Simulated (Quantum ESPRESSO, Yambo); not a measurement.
# Excitons of CuI (Marshite): kernels and approximations, part 2 of 4

How far does the k mesh set the exciton binding of CuI (Marshite)?

Quantum ESPRESSO 7.5 and Yambo 5.3.0; PBE and many-body steps on it, plane waves. Known limits of the many-body steps: not at the basis limit; d shell near the gap, gap tends to lie low; no spin-orbit coupling; bindings not settled in the k mesh.

So far. Step 4 (Screening and self-energy, 4×4×4 mesh, 104 bands …): The gap on the mesh goes from 1.10 eV to 1.65 eV, a correction of +0.55 eV. Step 5 (Empty states on the mesh, 4×4×4 mesh, 35 bands): On this mesh the gap is 1.096 eV.

The database entry behind the starting cell differs from later determinations by our own check (about 0.15 % long (mineral sample)), so it need not match the best structure at ambient conditions.

In doubt: a PseudoDojo file used here is known to give poor structures and forces, which bears on pressures, cells, forces and phonons.

### Step 7. Excitons

Optical absorption needs the electron-hole interaction, solved here in a basis of vertical transitions on the mesh.

This step: Bethe-Salpeter equation on PBE with a scissors shift, plane waves, norm-conserving pseudopotentials.

The input, bse3.in:

```
optics
bss
bse
em1s
dipoles
rim_cut
RandQpts= 1000000
RandGvec= 1 RL
Chimod= "HARTREE"
BSKmod= "SEX"
BSEmod= "resonant"
BSSmod= "d"
BSENGexx= 20 Ry
BSENGBlk= 4 Ry
% BSEQptR
 1 | 1 |
%
% BSEBands
 20 | 23 |
%
% BEnRange
 0 | 4 | eV
%
% BDmRange
 0.1 | 0.1 | eV
%
BEnSteps= 81
% BLongDir
 1 | 0 | 0 |
%
% BndsRnXs
 14 | 35 |
%
NGsBlkXs= 4 Ry
% LongDrXs
 1 | 1 | 1 |
%
% KfnQP_E
 0.55 | 1.0 | 1.0 |
%
WRbsWF
FFTGvecs= 38 Ry
```

Launch:

```bash
$ OMP_NUM_THREADS=1 mpirun -n 8 yambo -F bse3.in -J bse3 -C bse3 > bse3.log
```

Output:

```text
 Yambo, version 5.3.0

 [02] CORE Variables Setup
 =========================

  [... cell, symmetries and grids as in the set-up ...]

  [02.05] Energies & Occupations
  ==============================

  [X] === General ===
  [X] Electronic Temperature                        :  0.000000  0.000000 [eV K]
  [X] Bosonic    Temperature                        :  0.000000  0.000000 [eV K]
  [X] Finite Temperature mode                       : no
  [X] El. density                                   :  0.78968E+24 [cm-3]
  [X] Fermi Level                                   :  9.159123 [eV]

  [X] === Gaps and Widths ===
  [X] Conduction Band Min                           :  1.096433 [eV]
  [X] Valence Band Max                              :  0.000000 [eV]
  [X] Filled Bands                                  :  22
  [X] Empty Bands                                   :   23   35
  [X] Direct Gap                                    :  1.096433 [eV]
  [X] Direct Gap localized at k                     :  1
  [X] Indirect Gap                                  :  1.096433 [eV]
  [X] Indirect Gap between kpts                     :  1  1
  [X] Last valence band width                       :  1.487453 [eV]
  [X] 1st conduction band width                     :  3.372476 [eV]

 [03] Transferred momenta grid and indexing
 ==========================================

 [BZ sampling] Q-grid is User defined and/or read from the database

 IBZ Q-points                                      :   8
 BZ  Q-points                                      :   64

 K/Q-points units:
 rlu = crystal or reduced units; cc = cartesian coordinates; iku = interal k-units

 Q [1]          [rlu]:  0.000000  0.000000  0.000000
 Q [2]          [rlu]:  0.42768E-17  0.42768E-17  0.25000
 Q [3]          [rlu]: -0.85536E-17 -0.85536E-17 -0.50000
 Q [4]          [rlu]: -0.36222E-17  0.25000      0.25000
 Q [5]          [rlu]:  0.32032E-16  0.25000      0.50000
 Q [6]          [rlu]: -0.85536E-17  0.25000     -0.25000
 Q [7]          [rlu]:  0.72444E-17 -0.50000     -0.50000
 Q [8]          [rlu]:  0.250000 -0.500000 -0.250000

  [03.01] X + BSE indexes
  =======================

   [03.01.01] Sigma indexes
   ========================

 [04] Coloumb potential Random Integration (RIM)
 ===============================================

  [04.01] RIM initialization
  ==========================

  * Diagonal components only detected *

  8 x (sBL volume)        :  0.082461 [a.u.]
  sBZ random points       :  1000000
  Points outside the sBZ  :   7996195
  RL volume               :  0.659691 [a.u.]
  Integrated volume       :  0.660005 [a.u.]

  [04.02] RIM integrals
  =====================

  Gamma point sphere radius             :  0.078953 [a.u.]
  Points outside the sphere             :   799659
  [Int_sBZ(q=0) 1/q^2]*(Vol_sBZ)^(-1/3) =:  7.764404
                                 should be <:  7.795600

  Summary of Coulomb integrals for non-metallic bands |Q|[au] RIM/Bare

  Q [1] 0.100000E-4 0.995998 * Q [2] 0.237462 1.065485
  Q [4] 0.274197 1.063764 * Q [6] 0.387774 1.026090
  Q [5] 0.454705 1.019492 * Q [3] 0.474924 1.016875
  Q [7] 0.548395 1.013693 * Q [8] 0.613124 1.010607

 [05] External/Internal QP corrections
 =====================================

 [QP_apply] Action to be applied: USER defined scissor

  [05.01]  QP corrections report
  ==============================

  [K+QP] === General ===
  [K+QP] Electronic Temperature                     :  0.000000  0.000000 [eV K]
  [K+QP] Bosonic    Temperature                     :  0.000000  0.000000 [eV K]
  [K+QP] Finite Temperature mode                    : no
  [K+QP] El. density                                :  0.78968E+24 [cm-3]
  [K+QP] Fermi Level                                :  0.000000 [eV]

  [K+QP] === Gaps and Widths ===
  [K+QP] Conduction Band Min                        :  1.646433 [eV]
  [K+QP] Valence Band Max                           :  0.000000 [eV]
  [K+QP] Filled Bands                               :  22
[...]

 [11] Game Over & Game summary
```

The job ended (8 MPI ranks of Arm Neoverse V2, shared host).

Numbers from this step:

* transitions in the window: 192
* direct gap of the transition levels: 1.646 eV
* lowest state: 1.394 eV
* first strong exciton (over a fiftieth of the strongest listed): 1.394 eV
* binding of the lowest state below the direct gap: 0.2523 eV
* Coulomb term of one mesh cell: 0.2821 eV

The binding is 0.89 times the screened Coulomb term of one mesh cell (0.28 eV), so it is not shown settled.

The lowest state lies at 1.394 eV, 0.252 eV under the direct gap.

Lines within 3 meV are set at the lowest of them, and the highest group, which the list may cut short, is left out. Exciton lines, with heights relative to the strongest:

```csv
position (eV),lines merged,"strength, relative"
1.394,3,87
2.765,3,100
2.904,3,0.0
2.909,2,0.0
2.929,5,0.0
2.947,3,0.4
3.158,3,7.2
```

Field along x; broadening 0.1 eV; transition window only. Limits: finite bands, cutoff and mesh; d shell near the gap, gap tends to lie low; no spin-orbit coupling; exciton not shown settled in the k mesh. ε₂ against photon energy; read off at these points:

```csv
photon energy (eV),BSE,no electron-hole interaction
0.00,0.143,0.0914
0.15,0.173,0.106
0.30,0.215,0.126
0.40,0.253,0.143
0.55,0.334,0.176
0.70,0.470,0.224
0.85,0.720,0.299
0.95,1.03,0.377
1.10,2.12,0.574
1.25,6.43,1.01
1.40,19.7,2.28
1.50,9.49,5.03
1.65,2.83,15.6
1.80,1.41,4.75
1.95,1.00,1.69
2.05,0.935,1.10
2.20,1.05,0.756
2.35,1.53,0.664
2.50,3.07,0.720
2.60,6.31,0.849
2.75,22.3,1.30
2.90,8.42,2.64
3.05,3.47,8.54
3.15,3.29,17.6
3.30,1.61,9.28
3.45,1.07,6.21
3.60,1.18,2.16
3.70,1.74,1.44
3.85,2.29,1.13
4.00,2.81,1.54
```

### Step 8. Triplet (no exchange term)

bse4.in, as its differences from bse3.in of step 7:

```diff
@@ -12,3 +12,3 @@
 BSSmod= "d"
-BSENGexx= 20 Ry
+BSENGexx= 1 RL
 BSENGBlk= 4 Ry
```

Launch:

```bash
$ OMP_NUM_THREADS=1 mpirun -n 8 yambo -F bse4.in -J bse4,bse3_W -C bse4 > bse4.log
```

Output:

```text
 Yambo, version 5.3.0

 [02] CORE Variables Setup
 =========================

  [... cell, symmetries and grids as in the set-up ...]

  [02.05] Energies & Occupations
  ==============================

  [X] === General ===
  [X] Electronic Temperature                        :  0.000000  0.000000 [eV K]
  [X] Bosonic    Temperature                        :  0.000000  0.000000 [eV K]
  [X] Finite Temperature mode                       : no
  [X] El. density                                   :  0.78968E+24 [cm-3]
  [X] Fermi Level                                   :  9.159123 [eV]

  [X] === Gaps and Widths ===
  [X] Conduction Band Min                           :  1.096433 [eV]
  [X] Valence Band Max                              :  0.000000 [eV]
  [X] Filled Bands                                  :  22
  [X] Empty Bands                                   :   23   35
  [X] Direct Gap                                    :  1.096433 [eV]
  [X] Direct Gap localized at k                     :  1
  [X] Indirect Gap                                  :  1.096433 [eV]
  [X] Indirect Gap between kpts                     :  1  1
  [X] Last valence band width                       :  1.487453 [eV]
  [X] 1st conduction band width                     :  3.372476 [eV]

 [03] Transferred momenta grid and indexing
 ==========================================

 IBZ Q-points                                      :   8
 BZ  Q-points                                      :   64

 K/Q-points units:
 rlu = crystal or reduced units; cc = cartesian coordinates; iku = interal k-units

 Q [1]          [rlu]:  0.000000  0.000000  0.000000
 Q [2]          [rlu]:  0.42768E-17  0.42768E-17  0.25000
 Q [3]          [rlu]: -0.85536E-17 -0.85536E-17 -0.50000
[...]

 [11] Game Over & Game summary
[key lines of the parts left out:]
```

The job ended (8 MPI ranks).

The lowest triplet lies at 1.381 eV; without spin-orbit coupling triplets are dark, so no spectrum is read.

### Step 9. Empty states on the mesh, 6×6×6 mesh, 35 bands

This step: Quantum ESPRESSO 7.5; DFT, PBE, plane waves, norm-conserving pseudopotentials.

The input, pw.in:

```
&control
  calculation = 'nscf'
  prefix = 'x'
  outdir = 'o'
  pseudo_dir = 'pseudo'
/
&system
  ibrav = 0
  nat = 2
  ntyp = 2
  ecutwfc = 84.0
  nbnd = 35
  force_symmorphic = .true.
/
&electrons
  conv_thr = 1e-9
  electron_maxstep = 80
  diago_full_acc = .true.
  diago_thr_init = 5e-6
/
ATOMIC_SPECIES
  Cu 63.546 Cu.upf
  I 126.9 I.upf
CELL_PARAMETERS angstrom
  0.0000000000 3.0315000000 3.0315000000
  3.0315000000 -0.0000000000 3.0315000000
  3.0315000000 3.0315000000 0.0000000000
ATOMIC_POSITIONS crystal
  Cu 0.2500000000 0.2500000000 0.2500000000
  I 0.0000000000 0.0000000000 0.0000000000
K_POINTS automatic
  6 6 6 0 0 0
```

Launch:

```bash
$ OMP_NUM_THREADS=1 mpirun -n 8 pw.x -nk 4 -in pw.in > pw.out
```

Output:

```text
[banner, memory and clock lines left out]
Program PWSCF v.7.5 starts

     Atomic positions and unit cell read from directory:
     o/x.save/

     Message from routine setup:
     using ibrav=0 with symmetry is DISCOURAGED, use correct ibrav instead

     bravais-lattice index     =            0
     lattice parameter (alat)  =       8.1016  a.u.
     unit-cell volume          =     376.0099 (a.u.)^3
     number of atoms/cell      =            2
     number of atomic types    =            2
     number of electrons       =        44.00
[...]
-167.0560-113.9828-113.9828-113.9828-102.3482 -59.7748 -59.7748 -59.7748
[...]
24.7802  27.3704  27.3705

          k = 0.2357 0.2357-0.2357 (  4879 PWs)   bands (ev):

  -167.0560-113.9828-113.9828-113.9828-102.3482 -59.7748 -59.7748 -59.7748
[...]
5.5190   7.3210   7.3210   7.6146   8.6206   8.6206  11.3723  14.6367
    14.6367  15.5573  17.7768  18.4528  18.4528  22.3739  23.8086  23.8086
    24.8090  25.0178  25.0178

          k =-0.3536-0.3536 0.3536 (  4910 PWs)   bands (ev):

     [... further k-points ...]

     highest occupied, lowest unoccupied level (ev):     9.1591   10.2556

     XML data file, pseudopotentials, collected wavefunctions
```

Run time: 2.5 s. Hardware: 8 MPI ranks; peak memory 0.4 GiB; 20 s of CPU time.

This step gave:

```yaml
gap: 1.096 eV
k_of_the_valence_top: 0, 0, 0
k_of_the_conduction_bottom: 0, 0, 0
least_direct_gap: 1.096 eV
k_points_computed: 16
lowest_point_of_the_top_converged_band_above_the_valence_top: 15.69 eV
```

On this mesh the gap is 1.096 eV.

### Step 10. Conversion and set-up

This step: Yambo 5.3.0; conversion and set-up on PBE, plane waves, norm-conserving pseudopotentials.

Launch:

```bash
$ (cd o/x.save; p2y > p2y.log; mv SAVE ../..); yambo > setup.log
```

Output:

```text
 Yambo, version 5.3.0

 [02] CORE Variables Setup
 =========================

  [02.01] Unit cells
  ==================

  Cell kind             :  FCC
  Atoms in the cell     :  Cu  I
  number of Cu atoms    :  1
  number of I  atoms    :  1

  List of atomic masses
  Mass of Cu    :  63.54600
  Mass of I     :  126.9000

  List of atomic coordinates    : [cc]
  Cu1       :  2.864352  2.864352  2.864352  order 1
  I1       :  0.000000  0.000000  0.000000  order 2

  Alat factors          :  5.728705  5.728705  5.728705 [a.u.]
  Direct lattice volume :  376.0099 [a.u.]
[...]
Q [ 1]         [rlu]:  0.000000  0.000000  0.000000
 Q [ 2]         [rlu]:  0.54360E-17  0.54360E-17  0.16667
 Q [ 3]         [rlu]:  0.10872E-16  0.10872E-16  0.33333
[...]
Q [ 8]         [rlu]: -0.85536E-17  0.16667     -0.33333
 Q [ 9]         [rlu]: -0.10872E-16  0.16667     -0.16667
 Q [10]         [rlu]: -0.48296E-17  0.33333      0.33333
     [... 4 further rows ...]
 Q [15]         [rlu]:  0.166667  0.333333 -0.333333
 Q [16]         [rlu]:  0.166667 -0.500000 -0.333333

  [03.01] X indexes
  =================

   [03.01.01] Sigma indexes
   ========================

 [06] Game Over & Game summary
```

Hardware: 1 MPI rank.

[end of part 2 of 4]

[Paths, hosts, dates, memory and timing lines, banners, echoed tables and standing remarks are left out of the program output.]

[Logs are printed without paths, hosts, clocks, repeated set-up lines and the standing remarks that a program may print on its own settings, such as how far it seeks lower states.]

[Runs of the session that timed out or met a known fault of the program may be left out.]

[Hosts, paths, dates, database ids (printed as entryN), source tags and the programs' standing remarks are cut or masked in the printed files.]
